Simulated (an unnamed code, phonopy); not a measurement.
# GaP: optical frequency at Gamma without the LO-TO term against V/V0, fitted and tested on a withheld row

System: GaP, 1 Ga and 1 P in the cell, space group F-43m. Cell as run: a = 3.893, b = 3.893, c = 3.893 Å, angles 60.0, 60.0, 60.0°, 2 atoms. From the study “Grüneisen parameters and expansion of GaP (F-43m)”.

Method: DFT PBE, scalar-relativistic, plane waves, PAW (unnamed code). Settings shared by all rows: cutoff 420 eV. The log warns that the k-mesh is coarse for the response calculation and asks for a check on a denser one.

The table, with one value held back:

| V/V0 | optical frequency at Gamma without the LO-TO term (cm⁻¹) |
| --- | --- |
| 0.97 | 357.70 |
| 0.985 | 351.08 |
| 1 | ? |
| 1.015 | 338.42 |
| 1.03 | 332.36 |
| 1.05 | 324.54 |

**Question.** Choose a law, fit it, and give the withheld optical frequency at Gamma without the LO-TO term (V/V0 = 1).

**Law.** A mode with a constant Grüneisen parameter γ obeys ln ω = const − γ ln V, a straight line in u = ln(V/1.015). In symbols, ln ω = c0 + c1 u, with optical frequency at Gamma without the LO-TO term in cm⁻¹.

**Fit.** Least squares on 5 rows: the means are -0.0053556 for u and 5.83072 for ln ω; the sums about the means are Sxx = 0.0041777 and Sxy = -0.00512746. So c1 = Sxy/Sxx = -1.2273 and c0 = 5.83072 − c1 × (-0.0053556) = 5.82415.

| V/V0 | u | ln ω | computed | fit | computed − fit |
| --- | --- | --- | --- | --- | --- |
| 0.97 | -0.045348 | 5.8797 | 357.70 | 357.740 | -0.040 |
| 0.985 | -0.030002 | 5.8610 | 351.08 | 351.065 | 0.015 |
| 1.015 | 0 | 5.8243 | 338.42 | 338.373 | 0.047 |
| 1.03 | 0.01467 | 5.8062 | 332.36 | 332.336 | 0.024 |
| 1.05 | 0.033902 | 5.7824 | 324.54 | 324.583 | -0.043 |

The slope gives γ = −c1 = 1.23: the frequency falls as the cell expands.

**Prediction.** At V/V0 = 1, u = -0.014889, the fit gives ln ω = 5.8424, so the law predicts 344.613 cm⁻¹. The computed value is 344.66 cm⁻¹, 0.047 above the prediction (under 0.1 % of it). The row lies between fitted rows, so this is an interpolation.

Measured cost of this study's runs, whether or not they are used above (unnamed code, PBE, GaP, 2 atoms, cutoff 420 eV), all on 2 threads of Intel Xeon 6975P-C (Granite Rapids), shared host:

| run | k-mesh | q-mesh | runs | wall time |
| --- | --- | --- | --- | --- |
| SCF | 6×6×6 | – | 1 | 1 s |
| cell relaxation | 8×8×8 | – | 2 | 4.8 to 5.4 s each |
| DFPT phonons | 8×8×8 | 4×4×4 | 6 | 1.8 to 1.9 min each |
| SCF | 8×8×8 | – | 5 | 0.71 to 0.87 s each |

[Hosts, paths, dates, database ids (printed as entryN), source tags and the programs' standing remarks are cut or masked in the printed files.]

[A step with changed settings may run another functional than the one named; its input shows which.]
